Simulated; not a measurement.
**What YZn (Fm-3m) distorts into**

Which phase does YZn (Fm-3m) fall into along its unstable mode, and how much energy does it gain?

Program: an electronic-structure code. Level of theory: DFT PBEsol, scalar-relativistic, plane waves, PAW; PAW set soft_1. Results are calculated unless marked as measured.

## (1) Set-up

Symmetry: Fm-3m, No. 225, cubic system. Conventional cell: a = 5.830 Å, b = 5.830 Å, c = 5.830 Å, α = 90.00°, β = 90.00°, γ = 90.00°. Y has 6 Zn at 2.91 Å nearest. Nearest to Zn lie 6 Y at 2.91 Å. Farther neighbours are not listed.

## (2) Phonons on a q mesh

The cell comes from relaxations at this level that are not shown. Stability and thermal properties need the whole zone. Linear response on a 4×4×4 q mesh gives force constants as far as a supercell of that size would.

Contents of input.yaml:

```yaml
crystal:
  lattice:
    - [0.0, 2.9149133251, 2.9149133251]
    - [2.9149133251, 0.0, 2.9149133251]
    - [2.9149133251, 2.9149133251, 0.0]
  atoms:
    - { symbol: "Y", position: [0.0, 0.0, 0.0] }
    - { symbol: Zn, position: [0.5, 0.5, 0.5] }
kpoints:
  mp_grid: { grid: [12, 12, 12] }
hamiltonian:
  xc: pbesol
  pseudopotentials: { kind: paw, paw: { folder: soft_1 }, xc_functional: pbe }
scf:
  occupations: { method: methfessel_paxton, width: 0.2 }
output:
  eigenvalues: true
phonons:
  method: dfpt
  qmesh: [4, 4, 4]
  temperatures: { t_max: 1000, t_step: 50 }
  qpath:
    path:
      - [[0.0, 0.0, 0.0], [0.5, 0.0, 0.5], [0.625, 0.25, 0.625]]
      - [[0.375, 0.375, 0.75], [0.0, 0.0, 0.0], [0.5, 0.5, 0.5], [0.5, 0.25, 0.75], [0.5, 0.0, 0.5]]
    npoints: 10
```

Command:

```bash
> dft run input.yaml --threads 4 --pin off --max-ram 10240MiB --backend cpu --events-out ev --progress --plain --runs-dir out
```

Numbers of over 12 decimals in the logs are rounded to 6 here.

Output:

```text
Engine: dft, aarch64-unknown-linux-gnu
Pseudopotentials: kind: paw
Pseudopotential: Y, paw, valence charge 11, recommended cutoff 420 eV (normal), soft_1/Y.paw
Pseudopotential: Zn, paw, valence charge 12, recommended cutoff 420 eV (normal), soft_1/Zn.paw
Functional definition: PBEsol
  exchange = pbesol_x
  correlation = pbesol_c
Crystal: 2 atoms, lattice volume = 49.534 Å³
Basis set: ecut = 420 eV, 941 PW (Γ), exchange–correlation on 60×60×60 points (8 copies of the dense FFT grid, shifted against one another)
Bands: 16, of which v1, the nominal top of the filled ones, is band 12 counted from 1 (11 counted from 0)
Symmetry: 48 space group operations
k-points: 72 of 1728
Non-local potential: Y, projectors of the file, l = 0: 3, l = 1: 2, l = 2: 2, l = 3: 1
Non-local potential: Zn, projectors of the file, l = 0: 2, l = 1: 2, l = 2: 3, l = 3: 1
PAW form: soft (Blöchl's): semilocal exchange-correlation on the pseudo side does not see the compensation charge
PAW frozen core: Y, regenerated for the run's functional, and the local potential with it (the file was generated under x = pbe(κ = 0.804, μ = 0.219515), c = pbe(β = 0.066725))
PAW frozen core: Zn, regenerated for the run's functional, and the local potential with it (the file was generated under x = pbe(κ = 0.804, μ = 0.219515), c = pbe(β = 0.066725))
PAW one-centre angular grid: Y, 590 points (default); XC on 64 Gauss nodes
PAW one-centre angular grid: Zn, 590 points (default); XC on 64 Gauss nodes
Initial density: superposition of atomic densities (chi_scale 0.1, normalization cell, long waves kept (reshape's long-wave potential 0.00 eV rms))
Initial wavefunctions: pseudopotential atomic-orbital guess
Functional: x = pbesol(κ = 0.804, μ = 0.123457), c = pbesol(β = 0.046)
SCF iter   1: F=—  HF=-7076.818146 eV  |F-HF|=—  |Δ(HF+E_count)|=         —  Δρ=8.80e-2  dr2=2.95e0  ethr=3.10e-3  ⟨swp⟩=4.9  Hψ=6008  notcnv=0
preconditioner: auto → Kerker (q_TF=auto, 2.401 Å⁻¹)  [metal: Δε(μ)=0.002 eV  Ē_g=11.839 eV  σ=0.200 eV  W_gap=0.01  n_scr=14 (ndim 8)  ℏωp=24.2 eV  f_vac=0.000  D(μ)=2.15/eV (n_scr^D=14)]
SCF iter   2: F=—  HF=-7076.288757 eV  |F-HF|=—  |Δ(HF+E_count)|=   5.29e-1  S|Δr|=    0.00e0  Δρ=3.35e-2  dr2=1.90e-1  ethr=3.10e-3  ⟨swp⟩=2.1  Hψ=2592  notcnv=0  defer=7
SCF iter   3: F=—  HF=-7076.125488 eV  |F-HF|=—  |Δ(HF+E_count)|=   1.63e-1  S|Δr|=    0.00e0  Δρ=1.18e-2  dr2=1.10e-1  ethr=8.25e-4  ⟨swp⟩=2.0  Hψ=2555  notcnv=0  defer=7
SCF iter   4: F=—  HF=-7076.099871 eV  |F-HF|=—  |Δ(HF+E_count)|=   2.56e-2  S|Δr|=    0.00e0  Δρ=6.13e-3  dr2=1.26e-2  ethr=4.76e-4  ⟨swp⟩=2.0  Hψ=2089  notcnv=0  defer=7
SCF iter   5: F=—  HF=-7076.103324 eV  |F-HF|=—  |Δ(HF+E_count)|=   3.45e-3  S|Δr|=    0.00e0  Δρ=2.61e-3  dr2=1.93e-3  ethr=5.47e-5  ⟨swp⟩=2.0  Hψ=1749  notcnv=0  defer=7
SCF iter   6: F=—  HF=-7076.102859 eV  |F-HF|=—  |Δ(HF+E_count)|=   4.64e-4  S|Δr|=    0.00e0  Δρ=3.87e-4  dr2=6.64e-5  ethr=8.38e-6  ⟨swp⟩=2.0  Hψ=2021  notcnv=0  defer=7
SCF iter   7: F=—  HF=-7076.102849 eV  |F-HF|=—  |Δ(HF+E_count)|=   1.01e-5  S|Δr|=    0.00e0  Δρ=1.75e-4  dr2=9.77e-6  ethr=2.89e-7  ⟨swp⟩=1.7  Hψ=1229  notcnv=0  defer=7
SCF iter   8: F=—  HF=-7076.102848 eV  |F-HF|=—  |Δ(HF+E_count)|=   1.35e-6  S|Δr|=    0.00e0  Δρ=1.99e-5  dr2=1.28e-7  ethr=4.25e-8  ⟨swp⟩=2.0  Hψ=1553  notcnv=0  defer=7
SCF iter   9: F=—  HF=-7076.102848 eV  |F-HF|=—  |Δ(HF+E_count)|=   1.71e-7  S|Δr|=    0.00e0  Δρ=8.36e-7  dr2=2.12e-10  ethr=5.56e-10  ⟨swp⟩=2.0  Hψ=1678  notcnv=0  defer=7
SCF iter  10: F=-7076.102848 eV  HF=-7076.102848 eV  |F-HF|=1.82e-12  |Δ(HF+E_count)|=  1.44e-10  S|Δr|=    0.00e0  Δρ=1.58e-7  dr2=7.09e-12  ethr=1.00e-12  ⟨swp⟩=4.5  Hψ=6015  notcnv=0
SCF 1 converged in 10 iterations: F = -7076.102848 eV  dr2 = 7.09e-12
  greatest PAW one-centre occupation: 0.992 electrons in one spin orbital (limit 2), on the Y atom at site 0 (counted from 0), in its partial waves of l = 0
phonons: the bands overlap, so this run is a metal and interpolates without the dipole-dipole term. If the crystal is really an insulator or semiconductor, its LO-TO splitting is missing
NSCF: frozen V_eff on 72 k-points
NSCF: frozen V_eff on 163 k-points
DFPT response loops at q = (0, 0, 0) (fractional): preconditioner auto → Kerker (q_TF=auto, 2.401 Å⁻¹) (partly filled bands, converged f_vac=0.000); β = 1.00, the filter's whole step (`scf.mixing.beta` (0.50) is not read by the response loops under this deck's `scf.mixing.preconditioner`; to damp them name `kerker` or `kerker_dos`, under which they read `scf.mixing.beta`, and type it under 1.00, their step now; both keys bind the ground state too); Broyden in place of MSR1
NSCF: frozen V_eff on 1872 k-points
DFPT response loops at q = (0, 0, 0.25) (fractional): mixed as the last ones told, above
NSCF: frozen V_eff on 952 k-points
DFPT response loops at q = (0, 0, -0.5) (fractional): mixed as the last ones told, above
NSCF: frozen V_eff on 1020 k-points
DFPT response loops at q = (0, 0.25, 0.25) (fractional): mixed as the last ones told, above
NSCF: frozen V_eff on 3456 k-points
DFPT response loops at q = (0, 0.25, -0.5) (fractional): mixed as the last ones told, above
NSCF: frozen V_eff on 1872 k-points
DFPT response loops at q = (0, 0.25, -0.25) (fractional): mixed as the last ones told, above
NSCF: frozen V_eff on 560 k-points
DFPT response loops at q = (0, -0.5, -0.5) (fractional): mixed as the last ones told, above
NSCF: frozen V_eff on 1020 k-points
DFPT response loops at q = (0.25, -0.5, -0.25) (fractional): mixed as the last ones told, above
SCF converged after 10 iterations
Stability not checked: this state was not tested for a lower state beside it, because cold or Methfessel-Paxton smearing, or corrected tetrahedra, fill the levels in a way that the test cannot read (fill_not_monotonic; see scf.lower_state_search)
Free energy (F): -7076.102848 eV
Harris-Foulkes:  -7076.102848 eV  (|F-HF|=1.82e-12)
Internal energy: -7076.103072 eV  (E = F + TS)
E sigma→0 (E₀):  -7076.102904 eV
Entropy (-TS):   0.000224 eV (0.112 meV/atom)
Fermi energy:    9.061016 eV
--- Per-component energies (eV) ---
  E_band       = -95.731896
  E_kinetic    = 463.362308
  E_local      = -2612.870070  (includes V_loc(G=0)·N_el)
  E_nonlocal   = 843.522066
  E_hartree    = 959.716362
  E_xc         = -254.873795
  E_vxc        = -256.023286  (∫ρ·V_xc dr)
  E_paw        = -4620.102003  (= ΣΔE_a)
  E_vpaw       = -453.155302  (= ΣTr[D̂ρ^β])
  E_aug_tail   = -0.000221  (compensation charges beyond the density's cutoff)
  E_ewald      = -1855.803849
  E_core_change = 0.946129  (= ΣΔE_core)
  E_smearing   = 0.000224  (= −TS)
  E_closure    = 0.000000  (closes the sum)
  Σ components = -7076.102848   (vs F -7076.102848, Δ=0.00e0)
--- Band table (eV; the first three rows and the last of 72) ---
  k-point 0: bands = [... 8 lower, 1.8877, 2.4518, 10.7636, 10.7636, 10.7636, 11.8484, 11.8484, 14.1806]
  k-point 1: bands = [... 8 lower, 1.8933, 2.5640, 10.5168, 10.7635, 10.7635, 11.5793, 11.5793, 13.9236]
  k-point 2: bands = [... 8 lower, 1.9086, 2.8944, 9.8596, 10.5139, 10.5139, 11.4122, 11.4122, 13.4758]
  k-point 71: bands = [... 8 lower, 2.0111, 5.2571, 8.4477, 8.4477, 9.0287, 12.9229, 12.9229, 13.2213]
--- Phonons (Γ-DFPT): 2 representative perturbations + reference (Σ response iterations 7) ---
  ASR residual: 1.303e-4 → 0.000e0 eV/Å²; symmetrization residual: 3.740e-6 eV/Å²
  ASR residual per site (eV/Å²): 2.13e-5 1.30e-4
  Γ frequencies (cm⁻¹): 0.00 0.00 0.00 155.59 155.59 155.59
--- Phonons (arbitrary-q DFPT): 8 irreducible q on the 4×4×4 mesh ---
  q = [0.0000, 0.0000, 0.0000] (star 1, of the zone-centre solve; hermiticity 2.23e-6, symmetrization 2.24e-12): -0.00 0.00 0.00 155.59 155.59 155.59
  q = [0.0000, 0.0000, 0.2500] (star 8, 2 solved perturbations on 936 of 1728 k-point pairs; hermiticity 1.64e-6, symmetrization 5.95e-13): 68.07 68.07 70.61 144.65 144.65 147.83
  q = [0.0000, 0.0000, -0.5000] (star 4, 2 solved perturbations on 476 of 1728 k-point pairs; hermiticity 8.82e-14, symmetrization 3.24e-13): 107.22 107.22 112.31 120.31 125.97 125.97
  q = [0.0000, 0.2500, 0.2500] (star 6, 4 solved perturbations in 1608 linear systems a pass and spin channel, the states on 510 of 1728 k-point pairs; hermiticity 3.00e-6, symmetrization 1.96e-13): -41.43 -41.43 105.21 133.13 159.28 159.28
  q = [0.0000, 0.2500, -0.5000] (star 24, 4 solved perturbations in 5328 linear systems a pass and spin channel, the states on 1728 of 1728 k-point pairs; hermiticity 2.77e-6, symmetrization 1.30e-13): 26.00 36.75 40.81 153.94 155.90 163.37
  q = [0.0000, 0.2500, -0.2500] (star 12, 4 solved perturbations in 2892 linear systems a pass and spin channel, the states on 936 of 1728 k-point pairs; hermiticity 1.39e-6, symmetrization 1.95e-13): -61.32 100.50 112.72 130.94 132.77 166.66
  q = [0.0000, -0.5000, -0.5000] (star 3, 4 solved perturbations in 886 linear systems a pass and spin channel, the states on 280 of 1728 k-point pairs; hermiticity 1.51e-6, symmetrization 7.36e-13): -64.07 -64.07 -62.51 167.25 167.25 175.02
  q = [0.2500, -0.5000, -0.2500] (star 6, 4 solved perturbations in 1544 linear systems a pass and spin channel, the states on 510 of 1728 k-point pairs; hermiticity 5.02e-7, symmetrization 2.81e-13): -70.46 -70.46 104.65 123.33 167.30 167.30
  sum rule: each row above includes the acoustic sum rule's correction from the zone centre's row sums; it moved no ω² by more than (0.74 cm⁻¹)²
  mesh force constants: q→R imaginary residual 7.87e-18; ASR residual 1.303e-4 → 0.000e0 eV/Å²; symmetrization residual 6.217e-15 eV/Å²
  interpolated dispersion: 62 rows × 6 modes
  density of states and harmonic sums: on the 20×20×20 q-mesh, interpolated from the force constants of a 4×4×4 supercell (no non-analytic term)
  largest difference from the sums on the solved wave vectors: F 1.08e-1 eV, S 1.40e-4 and C_V 3.29e-5 eV/K
  zero-point energy: 0.036712 eV/cell   skipped modes (ω ≤ 0): 295, of them read as no rigid motion or as one in doubt: 292 (1.117e0 modes/cell left out, lowest -70.46 cm⁻¹)   left out of the sums: 1.86e-1 of the cell's modes: C_V's classical limit lies that fraction below 3 k_B per atom; for a crystal, a wire or a layer, F and S can be off by more, and a phonons.interpolated_qmesh denser along its periods is the remedy for the sampling
```

The job ended after 5.8 min (4 threads of Arm Neoverse V1, shared host; peak memory 3.3 GiB).

In the SCF lines HF is the Harris–Foulkes energy and dr2 the Hartree energy of the density residual, in eV; the loop may stop once dr2 is under the threshold and the program's other checks hold. Hψ counts applications of the Hamiltonian.

Numbers from this step:

```
volume per atom                                         : 24.77 Å³
gap on the k-mesh                                       : 0 eV
sum-rule residual before enforcement                    : 1.30e-4 eV/Å²
lowest frequency on the path                            : -70.48 cm⁻¹
point group                                             : m-3m
highest frequency on the path or at a solved wavevector : 175.0 cm⁻¹
highest optical mode at the zone centre (no LO-TO term) : 155.6 cm⁻¹
lowest optical zone-centre mode                         : 155.6 cm⁻¹
lowest mode on the q mesh (acoustic modes at Γ apart)   : -70.46 cm⁻¹
```

Frequencies (cm⁻¹) solved at each irreducible wavevector; negative means imaginary. Frequencies by wavevector, by row:

| q in reciprocal lattice units | star | mode 1 | mode 2 | mode 3 | mode 4 | mode 5 | mode 6 |
| --- | --- | --- | --- | --- | --- | --- | --- |
| 0 0 0 | 1 | 0 | 0 | 0 | 155.6 | 155.6 | 155.6 |
| 0 0 0.25 | 8 | 68.1 | 68.1 | 70.6 | 144.7 | 144.7 | 147.8 |
| 0 0 -0.5 | 4 | 107.2 | 107.2 | 112.3 | 120.3 | 126 | 126 |
| 0 0.25 0.25 | 6 | -41.4 | -41.4 | 105.2 | 133.1 | 159.3 | 159.3 |
| 0 0.25 -0.5 | 24 | 26 | 36.8 | 40.8 | 153.9 | 155.9 | 163.4 |
| 0 0.25 -0.25 | 12 | -61.3 | 100.5 | 112.7 | 130.9 | 132.8 | 166.7 |
| 0 -0.5 -0.5 | 3 | -64.1 | -64.1 | -62.5 | 167.2 | 167.2 | 175 |
| 0.25 -0.5 -0.25 | 6 | -70.5 | -70.5 | 104.7 | 123.3 | 167.3 | 167.3 |

Interpolated from a 4×4×4 q mesh. Phonon branches along the path, in cm⁻¹:

| point | branch 1 | branch 2 | branch 3 | branch 4 | branch 5 | branch 6 |
| --- | --- | --- | --- | --- | --- | --- |
| Γ | 0 | 0 | 0 | 156 | 156 | 156 |
| halfway | -41 | -41 | 105 | 133 | 159 | 159 |
| X | -64 | -64 | -62 | 167 | 167 | 175 |
| halfway | -64 | -54 | -53 | 164 | 164 | 174 |
| U | -67 | 18 | 33 | 156 | 157 | 171 |
| jump to K | -67 | 18 | 33 | 156 | 157 | 171 |
| halfway | -48 | 101 | 104 | 128 | 137 | 162 |
| Γ | 0 | 0 | 0 | 156 | 156 | 156 |
| halfway | 68 | 68 | 71 | 145 | 145 | 148 |
| L | 107 | 107 | 112 | 120 | 126 | 126 |
| halfway | 26 | 26 | 107 | 126 | 158 | 161 |
| W | -70 | -70 | 105 | 123 | 167 | 167 |
| halfway | -68 | -66 | 31 | 155 | 166 | 172 |
| X | -64 | -64 | -62 | 167 | 167 | 175 |

The phonon branches as a text plot (rows in cm⁻¹):

```
    170 |         **************                        *********
    160 |*********     ****     *********            ****     *
    149 | **    *          *      ****   ****       **       *
    139 |   *               *** **           **    *        *
    129 |    ***               **              **********  *
    119 |                      *                 **      **
    109 |    ***             ****               ***********
     98 |                    ** *              *  *        *
     88 |   *   *           *    *            *    *
     78 |                   *                *      *
     68 |                  *      **        *       *       *
     57 |  *     *         *               *         *       *
     47 |                           *     *
     37 |                 *               *
     27 | *                          *   *            *
     16 |                 *          *  *
      6 |                *
     -4 |**                          ***
    -14 |  *                        *
    -24 |   *     **     *        **                          *
    -35 |    **         *        *                     *
    -45 |      **       *       *
    -55 |        ****  *       *                        *      *
    -65 |           ***********                          ********
         Γ           X  U|K            Γ         L        W     X
```

Symmetry leaves 8 wavevectors to solve. The lowest mode among them, the acoustic zeros apart, lies at q = (0.25, -0.5, -0.25) and is imaginary, 70.5i cm⁻¹, so the energy falls along it.

## (3) The mode frozen in, largest atomic shift 0 Å

The mode followed lies at q = (0, -0.5, -0.5) with frequency 64.1i cm⁻¹ and is 2-fold degenerate, one of the unstable modes though not the softest. At small amplitude the distorted cell has space group no. 59 by a symmetry search on the positions. The undistorted cell that holds it gives the zero of energy on the same k mesh.

System of this step: YZn. Symmetry: Fm-3m, No. 225, cubic system. The conventional cell has a = 5.830 Å, b = 5.830 Å, c = 5.830 Å, α = 90.00°, β = 90.00°, γ = 90.00°. Nearest to Y lie 6 Zn at 2.91 Å. Nearest to Zn lie 6 Y at 2.91 Å. Farther neighbours are not listed.

input.yaml, the sections that differ from step 2:

```yaml
crystal:
  lattice:
    - [0.0, -2.9149133251, -2.9149133251]
    - [0.0, 2.9149133251, -2.9149133251]
    - [5.8298266502, 0.0, 0.0]
  atoms:
    - { symbol: "Y", position: [0.5, 0.5, 0.5] }
    - { symbol: "Y", position: [0.0, 0.0, 0.0] }
    - { symbol: Zn, position: [0.5, 0.5, 0.0] }
    - { symbol: Zn, position: [0.0, 0.0, 0.5] }
kpoints:
  mp_grid: { grid: [10, 10, 8] }
output:
  forces: true
  stress: true
  eigenvalues: true
# hamiltonian, scf: as in step 2
# phonons: removed
```

Output:

```text
[...]
Crystal: 4 atoms, lattice volume = 99.069 Å³
Basis set: ecut = 420 eV, 1923 PW (Γ), exchange–correlation on 60×60×80 points (8 copies of the dense FFT grid, shifted against one another)
Bands: 28, of which v1, the nominal top of the filled ones, is band 23 counted from 1 (22 counted from 0)
Symmetry: 32 space group operations
[...]
k-points: 105 of 800
[...]
k-point 0: bands = [... 19 lower, 4.7383, 8.2682, 9.1112, 10.7635, 10.7636, 10.7636, 11.6292, 11.6292, ... 1 higher]
  k-point 1: bands = [... 19 lower, 4.6857, 8.1945, 9.1550, 10.6662, 10.7360, 10.7360, 11.3709, 11.4659, ... 1 higher]
  k-point 2: bands = [... 19 lower, 4.4963, 8.1204, 9.2849, 10.4155, 10.4425, 10.6826, 10.6826, 11.1600, ... 1 higher]
  k-point 104: bands = [... 19 lower, 5.2566, 8.4476, 8.4476, 8.4476, 8.4476, 9.0286, 9.0286, 12.9228, ... 1 higher]
[key lines of the parts left out:]
SCF converged after 9 iterations
Free energy (F): -14152.206217 eV
Fermi energy:    9.063146 eV
P = ⅓ Tr σ = -0.0212 GPa (-0.212 kbar)
```

Elapsed: 4.6 s, on 4 threads; peak memory 0.53 GiB.

This step gave:

```
pressure                         : -0.02125 GPa
energy from the undistorted cell : 0 meV/atom
```

The run ends at a pressure of -0.02 GPa.

## (4) The mode frozen in, largest atomic shift 0.45 Å

The atoms are moved along the unstable eigenvector, the largest shift by 0.45 Å, with the cell fixed.

input.yaml, the sections that differ from step 3:

```yaml
crystal:
  lattice:
    - [0.0, -2.9149133251, -2.9149133251]
    - [0.0, 2.9149133251, -2.9149133251]
    - [5.8298266502, 0.0, 0.0]
  atoms:
    - { symbol: "Y", position: [0.5841279174, 0.5, 0.5] }
    - { symbol: "Y", position: [-0.0841279174, 0.0, 0.0] }
    - { symbol: Zn, position: [0.3908379029, 0.5, 0.0] }
    - { symbol: Zn, position: [0.1091620971, 0.0, 0.5] }
# kpoints, hamiltonian, scf, output: as in step 3
```

Output:

```text
[...]
Crystal: 4 atoms, lattice volume = 99.069 Å³
Basis set: ecut = 420 eV, 1923 PW (Γ), exchange–correlation on 60×60×80 points (8 copies of the dense FFT grid, shifted against one another)
Bands: 28, of which v1, the nominal top of the filled ones, is band 23 counted from 1 (22 counted from 0)
Symmetry: 8 space group operations
[...]
k-points: 180 of 800
[...]
k-point 0: bands = [... 19 lower, 5.0229, 8.1657, 9.1245, 10.1169, 10.5595, 11.0520, 11.2752, 11.4650, ... 1 higher]
  k-point 1: bands = [... 19 lower, 4.9295, 8.1654, 9.1602, 10.0445, 10.5633, 11.0581, 11.0595, 11.4278, ... 1 higher]
  k-point 2: bands = [... 19 lower, 4.6432, 8.2587, 9.2548, 9.8679, 10.5246, 10.5877, 11.1127, 11.2653, ... 1 higher]
  k-point 179: bands = [... 19 lower, 5.2795, 8.4920, 8.4920, 8.7278, 8.7278, 9.2204, 9.2204, 12.3731, ... 1 higher]
[key lines of the parts left out:]
SCF converged after 8 iterations
Free energy (F): -14152.370373 eV
Fermi energy:    9.123593 eV
P = ⅓ Tr σ = -1.6622 GPa (-16.622 kbar)
```

Wall time 7.8 s (4 threads); peak memory 0.65 GiB.

This step gave:

| Property | Result |
| --- | --- |
| pressure | -1.662 GPa |
| energy from the undistorted cell | -40.83 meV/atom |

The energy, extrapolated to zero smearing, is -40.83 meV/atom against the undistorted cell.

The run ends at a pressure of -1.66 GPa, with forces up to 0.25 eV/Å.

## (5) Energy along the mode, all amplitudes (two of the runs are shown above)

An imaginary frequency means negative curvature, so the energy should fall and then rise again as anharmonic terms take over.

Numbers from this step:

| Property | Result |
| --- | --- |
| depth at the lowest point sampled | 40.83 meV/atom |
| largest atomic shift at that point | 0.45 Å |

Table of energy from the parent by largest atomic shift:

| largest atomic shift (Å) | energy from the parent (meV/atom) |
| --- | --- |
| 0.000 | 0 |
| 0.040 | -0.685 |
| 0.080 | -2.74 |
| 0.140 | -8.19 |
| 0.220 | -18.2 |
| 0.320 | -30.7 |
| 0.450 | -40.8 |
| 0.600 | -37.1 |

Displacement at unit largest shift by atom:

| atom | x (Å) | y (Å) | z (Å) | size |
| --- | --- | --- | --- | --- |
| Y1 | 0.000 | -0.545 | -0.545 | 0.771 |
| Y2 | 0.000 | 0.545 | 0.545 | 0.771 |
| Zn3 | 0.000 | 0.707 | 0.707 | 1.000 |
| Zn4 | 0.000 | -0.707 | -0.707 | 1.000 |

The lowest of the steps tried is at 0.45 Å, 40.8 meV/atom below the parent; the bottom of the well need not coincide with a step.

[end of part 1 of 2]

[Logs are printed without paths, hosts, clocks, repeated set-up lines and the standing remarks that a program may print on its own settings, such as how far it seeks lower states.]

[Hosts, paths, dates, database ids (printed as entryN), source tags and the programs' standing remarks are cut or masked in the printed files.]
